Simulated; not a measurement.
# BN (F-43m): H_i (antibonding, by N), q = −1, part 2 of 2

Wanted: the geometry of H_i (antibonding, by N) at charge −1 in BN (F-43m), and the states that it brings. We take a cell of 128 host atoms with 1 H put in.

Plane-wave PAW DFT, r2SCAN; relaxation and single points of a defect supercell at fixed charge in a uniform background.

So far. Step 2 (Geometry, r2SCAN): Among the bonds that opened: B55–N54 1.56 to 2.44 Å.

## (3) Levels and charges at this geometry

Level of this step: plane-wave PAW DFT, r2SCAN; single point of a charged defect supercell on the structure relaxed with r2SCAN.

Defect states can disperse in a cell of this size, so the energy is taken again at a 2×2×2 shifted mesh, on the relaxed structure. This run also reports how far each state near the gap is spread.

The sampling is now a 2×2×2 shifted mesh.

The input, qm1.point/input.yaml:

```yaml
crystal:
  checkpoint: "../qm1.relax.run"
  host: checkpoint
total_charge: -1
basis:
  ecutwfc: 500
  xc_grid: 2
hamiltonian:
  xc: r2scan
kpoints:
  mp_grid: { grid: [2, 2, 2], shift: [0.5, 0.5, 0.5] }
scf:
  occupations: { method: fermi_dirac, width: 0.01 }
  max_iter: 80
output:
  forces: true
  eigenvalues: true
  charged_corrections:
    epsilon: 4.61
    static_epsilon: 6.79
    defect_position: [0.35373, 0.60373, 0.60373]
  eigenstates: { localisation: true }
  populations: true
  band_densities: [{ bands: [v1, v1] }, { bands: [c1, c1] }]
  write_density: true
  write_potential: true
  volumetric_format: npy
  elf: true
checkpoint:
  read: "../qm1.relax.run"
  write: "../qm1.point.run"
  compress: false
  write_wavefunctions: false
  write_every: 100000
```

On the command line:

```bash
$ dft run input.yaml --threads 10 --pin off --max-ram 37683MiB --backend cuda --events-out ev --progress --plain --runs-dir out
```

Numbers of over 12 decimals in the logs are rounded to 6 here.

Output:

```text
[...]
Warning: at least one further symmetry operation maps every atom of the structure, as the run holds it, onto an atom to within 4.01e-5 (fractional), and is not used: no operation is sought that the atoms, as the run holds them, miss by more than 2.00e-5, [...]
crystal.checkpoint: the structure is that of <dir>, a `relax` run, at its step 15: its result, under r2scan at a charge of -1 e; 129 atoms read, 0 with a starting moment; crystal.structure_sha256 for this input is
[...]
GPU FFT provider: cuFFT
GPU libraries: cuBLAS 13.8.2, cuFFT 12.4.0, cuSOLVER 12.3.4
Crystal: 129 atoms, lattice volume = 752.565 Å³
Basis set: ecut = 500 eV, 19195 PW (Γ), exchange–correlation on 150×150×150 points (8 copies of the dense FFT grid, shifted against one another)
Bands: 386, of which v1, the nominal top of the filled ones, is band 257 counted from 1 (256 counted from 0)
Symmetry: 1 space group operations
[...]
k-points: 4 of 8 (time reversal used)
[...]
GPU buffer pool allocated for 421875 grid points (all kernels)
[...]
SCF iter   7: F=-34811.232553 eV  HF=-34811.232553 eV  |F-HF|=1.25e-9  |Δ(HF+E_count)|=   4.03e-8  Δρ=1.15e-6  dr2=6.84e-9  dr2_τ=9.04e-10  ethr=1.95e-11  ⟨swp⟩=24.2  Hψ=15940  notcnv=0
SCF 1 converged in 7 iterations: F = -34811.232553 eV  dr2 = 6.84e-9
[...]
SCF converged after 7 iterations
Free energy (F): -34811.232553 eV
[...]
Internal energy: -34811.232553 eV  (E = F + TS)
E sigma→0 (E₀):  -34811.232553 eV
Fermi energy:    15.998107 eV
[...]
--- Forces (eV/Å), atoms counted from 1 ---
  atom   1  B      0.04135530    -0.01150950    -0.04238861
  atom   2  N     -0.01927043     0.00134824    -0.02281010
  [... 51 atoms left out ...]
  atom  54  N     -0.33247035    -0.33462227     0.32328622
  atom  55  B      0.12605830     0.12637386    -0.11582940
  atom  56  N      0.11309634     0.11267690     0.38313919
  [... 4 atoms left out ...]
  atom  61  B     -0.12465493     0.16514559    -0.15870738
  atom  62  N      0.01752640    -0.04430593     0.07681143
  atom  63  B     -0.09800843     0.05469449    -0.14864197
  [... 21 atoms left out ...]
  atom  85  B      0.16268267    -0.12269654    -0.15740318
  atom  86  N     -0.04201276     0.01734366     0.07694949
  atom  87  B      0.05268061    -0.10017412    -0.14788167
  [... 41 atoms left out ...]
  atom 129  H      0.33747845     0.33790199    -0.33529764
  max |Σ_I F_I| component: 3.97e-3 eV/Å
--- Charged-cell corrections in eV (Makov–Payne, q = -1.000 e, ε = 4.610 of the electrons, 6.790 with the ions) ---
[...]
E_corr1          = +0.495921  (monopole, q²α_M/2εL)
  F Makov-Payne    = n/a  (the rows are of the electrons' constant alone; dft place-levels tells what screens the charge)
[...]
--- Band table (eV) ---
[...]
[... further k-points left out ...]
--- Löwdin populations: 129 sites ---
  site symbol       q [e]
     0      B      2.6523
     1      N      5.3272
  [... 51 atoms left out ...]
    53      N      5.3781
    54      B      3.0445
    55      N      5.3150
  [... 4 atoms left out ...]
    60      B      2.6513
    61      N      5.3297
    62      B      2.6535
  [... 21 atoms left out ...]
    84      B      2.6513
    85      N      5.3297
    86      B      2.6535
  [... 41 atoms left out ...]
   128      H      0.7190
  spilling = 0.003993 (of n_electrons = 514.000000)
--- Band densities, each state counted as filled ---
  window                                       electrons  max residual (eV)  cut levels
  bands: [v1, v1]                               2.000000             1.5e-9           0
  bands: [c1, c1]                               2.000000             3.7e-4           1
```

It took 6.5 s on 1 × NVIDIA H100 80GB HBM3 with 10 threads of AMD EPYC 7R13 (Zen 3), shared host; peak memory 2.2 GiB; 30 s of CPU time.

Under r2SCAN at a 2×2×2 shifted mesh the largest force component on this structure is 0.39 eV/Å, so it isn't at rest in these settings.

From eigenstates.tsv, first k-point; energies on the run's zero. The participation number counts the atoms that a state is spread over, of 129; bands count from 0.

```csv
spin,band,energy (eV),occupation,participation,largest share on,share
both,251,10.290,2.00,99.1,N34,0.02
both,252,10.336,2.00,88.3,N114,0.03
both,253,10.542,2.00,85.5,N50,0.04
both,254,10.937,2.00,94.6,N114,0.02
both,255,10.983,2.00,89.8,N114,0.02
both,256,15.183,2.00,13.0,B55,0.25
both,257,16.492,0.00,120.1,B21,0.01
both,258,16.493,0.00,120.3,B39,0.01
both,259,16.846,0.00,76.1,B55,0.07
both,260,18.205,0.00,110.9,B5,0.02
both,261,18.258,0.00,105.7,B65,0.02
```

Under r2SCAN at the first k-point of a 2×2×2 shifted mesh, the highest filled state is spread over 13 of 129 atoms, and the lowest empty one, 1.31 eV above it, is spread over 120 of 129 atoms.

Löwdin populations of the atoms near the centre, and their excess over far atoms of the same element, which can also hold differences between inequivalent host sites (the log counts sites from 0):

```csv
atom,distance from the centre (Å),electrons,excess
H129,1.06,0.719,-
N54,1.13,5.378,0.048
B85,1.61,2.651,-0.001
B61,1.61,2.651,-0.001
N86,1.81,5.330,0.000
N62,1.81,5.330,0.000
N56,1.86,5.315,-0.015
B55,2.08,3.044,0.392
```

Smooth density of the highest filled band in the ab plane at fractional z = 0.604, through the centre, with atoms of N and H within 0.45 Å of it.

Values in units of 1e-2 Å⁻³, 13 rows by 16 columns, each cell a mean:
```
0.0 0.0 0.0 0.0 0.0 0.0 0.0 0.0 0.0 0.0 0.0 0.0 0.0 0.0 0.0 0.0
0.1 0.1 0.0 0.1 0.1 0.0 0.0 0.0 0.0 0.0 0.0 0.0 0.0 0.0 0.0 0.0
0.3 0.5 0.1 0.1 0.5 0.3 0.0 0.0 0.1 0.0 0.0 0.0 0.0 0.1 0.0 0.0
0.1 0.1 0.0 0.0 0.1 0.1 0.1 0.1 0.0 0.0 0.0 0.0 0.0 0.0 0.0 0.1
0.1 0.1 0.0 0.2 0.6 0.2 0.1 0.1 0.0 0.0 0.0 0.0 0.0 0.0 0.0 0.0
0.3 0.3 0.0 0.5 4.8 3.5 0.2 0.0 0.4 0.2 0.0 0.0 0.1 0.1 0.0 0.0
0.1 0.3 0.1 0.0 0.9 2.1 0.4 0.0 0.2 0.3 0.1 0.0 0.0 0.1 0.0 0.0
0.0 0.0 0.0 0.0 0.0 0.1 0.1 0.0 0.1 0.0 0.0 0.0 0.0 0.0 0.0 0.0
0.0 0.0 0.0 0.1 0.5 0.2 0.1 0.0 0.4 0.3 0.0 0.0 0.0 0.0 0.0 0.0
0.1 0.0 0.0 0.0 0.2 0.2 0.1 0.1 0.1 0.2 0.1 0.0 0.0 0.0 0.1 0.1
0.1 0.0 0.0 0.0 0.0 0.0 0.0 0.1 0.1 0.0 0.0 0.0 0.0 0.0 0.0 0.1
0.1 0.0 0.0 0.0 0.1 0.0 0.0 0.0 0.0 0.0 0.0 0.0 0.1 0.0 0.0 0.0
0.0 0.0 0.0 0.0 0.1 0.0 0.0 0.0 0.0 0.0 0.0 0.0 0.0 0.1 0.0 0.0
```
Columns run along a (10.2 Å), rows up along b (10.2 Å). Atoms in or near the plane, at fractional coordinates: N at (0.06, 0.06), N at (0.06, 0.31), N at (0.06, 0.56), N at (0.06, 0.81), N at (0.31, 0.06), N at (0.31, 0.31), N at (0.31, 0.81), N at (0.56, 0.06), N at (0.56, 0.31), N at (0.56, 0.56), N at (0.56, 0.81), N at (0.81, 0.06), N at (0.81, 0.31), N at (0.81, 0.56) and more.

Smooth density of the lowest empty band in the ab plane at fractional z = 0.604, through the centre, with atoms of N and H within 0.45 Å of it.

Ten steps, logarithmic in the rise over the least value, from '0' (0.15 × 1e-3 Å⁻³) to '9' (6.88 × 1e-3 Å⁻³), each cell a mean:
```
97568999755789975568998646899
87425899751478985236898623689
76302467640146775203677620357
77532136763013687422368752115
89876667887555789766668886555
78888888888778788878887888777
76567999755688875568998656788
75225899750368874136898622577
65203577751135775003678620246
88633346763223787412368742225
79876667886666788756667876665
77777888777788887668988777898
86457899754789975358998646899
97414788753578975137898623689
87401467752246886214688620357
88622247873013787412378852226
89976656897455788756678986556
78888887788677778768988887787
86567999745678865468998656789
86325899851367874147998623678
76302578751136775114688620357
88631246762113787412368742225
89976667787665688756668876666
88888988778888878878887788898
```
Columns run along a (10.2 Å), rows up along b (10.2 Å). Atoms in or near the plane, at fractional coordinates: N at (0.06, 0.06), N at (0.06, 0.31), N at (0.06, 0.56), N at (0.06, 0.81), N at (0.31, 0.06), N at (0.31, 0.31), N at (0.31, 0.81), N at (0.56, 0.06), N at (0.56, 0.31), N at (0.56, 0.56), N at (0.56, 0.81), N at (0.81, 0.06), N at (0.81, 0.31), N at (0.81, 0.56) and more.

Valence density in the ab plane at fractional z = 0.604, through the centre, with atoms of N and H within 0.45 Å of it. It is the smooth field of the valence electrons, not physical close to the nuclei.

Values in e/Å³, 13 rows by 16 columns, each cell a mean:
```
0.4 0.5 0.4 0.3 0.4 0.5 0.4 0.3 0.4 0.5 0.4 0.3 0.4 0.5 0.4 0.3
1.0 0.4 0.1 0.5 1.0 0.4 0.1 0.5 1.0 0.4 0.1 0.5 1.0 0.4 0.1 0.5
2.2 2.1 0.4 0.5 2.2 2.0 0.4 0.5 2.3 2.0 0.5 0.5 2.2 2.0 0.5 0.5
0.6 0.9 0.5 0.3 0.5 0.9 0.5 0.3 0.6 0.8 0.5 0.3 0.6 0.9 0.5 0.3
0.7 0.3 0.1 0.3 0.4 0.2 0.1 0.4 0.7 0.2 0.1 0.4 0.7 0.3 0.1 0.4
2.3 1.7 0.3 0.4 1.6 1.1 0.2 0.5 2.3 1.6 0.3 0.5 2.3 1.7 0.3 0.5
0.9 1.3 0.6 0.3 0.6 0.9 0.4 0.3 0.9 1.3 0.6 0.3 0.9 1.3 0.6 0.3
0.4 0.2 0.2 0.3 0.4 0.2 0.1 0.3 0.4 0.2 0.2 0.4 0.4 0.2 0.2 0.4
2.1 1.2 0.2 0.6 2.0 1.2 0.2 0.6 2.0 1.2 0.2 0.6 2.1 1.2 0.2 0.6
1.4 1.8 0.6 0.4 1.3 1.8 0.6 0.4 1.4 1.8 0.6 0.4 1.4 1.8 0.6 0.4
0.4 0.3 0.3 0.3 0.3 0.3 0.2 0.3 0.3 0.3 0.2 0.3 0.3 0.3 0.3 0.3
1.6 0.7 0.2 0.5 1.6 0.7 0.2 0.5 1.6 0.7 0.2 0.5 1.6 0.7 0.2 0.5
1.9 2.1 0.6 0.4 1.9 2.1 0.6 0.4 1.9 2.1 0.6 0.4 1.9 2.1 0.6 0.4
```
Columns run along a (10.2 Å), rows up along b (10.2 Å). Atoms in or near the plane, at fractional coordinates: N at (0.06, 0.06), N at (0.06, 0.31), N at (0.06, 0.56), N at (0.06, 0.81), N at (0.31, 0.06), N at (0.31, 0.31), N at (0.31, 0.81), N at (0.56, 0.06), N at (0.56, 0.31), N at (0.56, 0.56), N at (0.56, 0.81), N at (0.81, 0.06), N at (0.81, 0.31), N at (0.81, 0.56) and more.

From the caveats of place-levels on the r2SCAN run of this state at a 2×2×2 shifted mesh, each cut to its opening words:

- charge −1: it parts from the run at its places by a charge that spreads by about 1.5 Å along one vector (1.4 Å or more is wide), by its potential at epsilon 4.61, taken [...]
- charge −1: the host's ions (past the first shell or, of a walk that freed a part, those that it held) aren't shown at rest: they stand up to 0.070 Å off their sites, 0.64 [...]

## (4) Summary of results

```json
{"charge": "−1", "total moment": "none, the run has no spin polarisation", "energy gained in the first finished relaxation of this state as set up": "8.90 eV, from the start as set up", "largest displacement from the places given at the start": "1.06 Å", "neighbours of H129": "N 1.03, B 1.41, N 2.03, N 2.03, N 2.03, B 2.03, B 2.03, B 2.03 Å", "highest filled state at the first k-point": "spread over 13 of 129 atoms", "lowest empty state at the first k-point": "1.31 eV above it, spread over 120 of 129 atoms"}
```

At charge −1 the cell relaxes by 8.90 eV from its start (a figure that depends in part on that start) in its first finished relaxation; after the last one (r2SCAN) atoms stand up to 1.06 Å from the places given at the start; at the first k-point the highest filled state is spread over 13 of 129 atoms and the lowest empty one lies 1.31 eV above it. place-levels (r2SCAN) holds charge −1 at 0 μB, and puts (0/−1) at 5.01 eV above the valence top, with a gap of 5.00 eV. The energy fell by 8.902 eV from the randomly displaced start; against the sites as typed, H129 ends farthest off, by 1.06 Å, once the mean shift is taken out. H129 ends 1.06 Å from where it was put, so the defect's name tells the start alone. Against a neutral run at the same places, place-levels reads the difference in charge as wide (1.51 Å where it is widest against the cell, wide from 1.44 Å); the carrier so read can be that of either run. What this leaves open: r2SCAN makes the gap too small and tends to spread out bound carriers; force components of up to 0.39 eV/Å remain in a run at the final settings.

[Logs are printed without paths, hosts, clocks, repeated set-up lines and the standing remarks that a program may print on its own settings, such as how far it seeks lower states.]

[Hosts, paths, dates, database ids (printed as entryN), source tags and the programs' standing remarks are cut or masked in the printed files.]

[A defect's name tells the site on which it was built; relaxed atoms can leave that site.]

[For some hosts the program warned that the k-mesh of the response run may be too coarse for force constants and the static dielectric constant; such warnings are not shown here.]
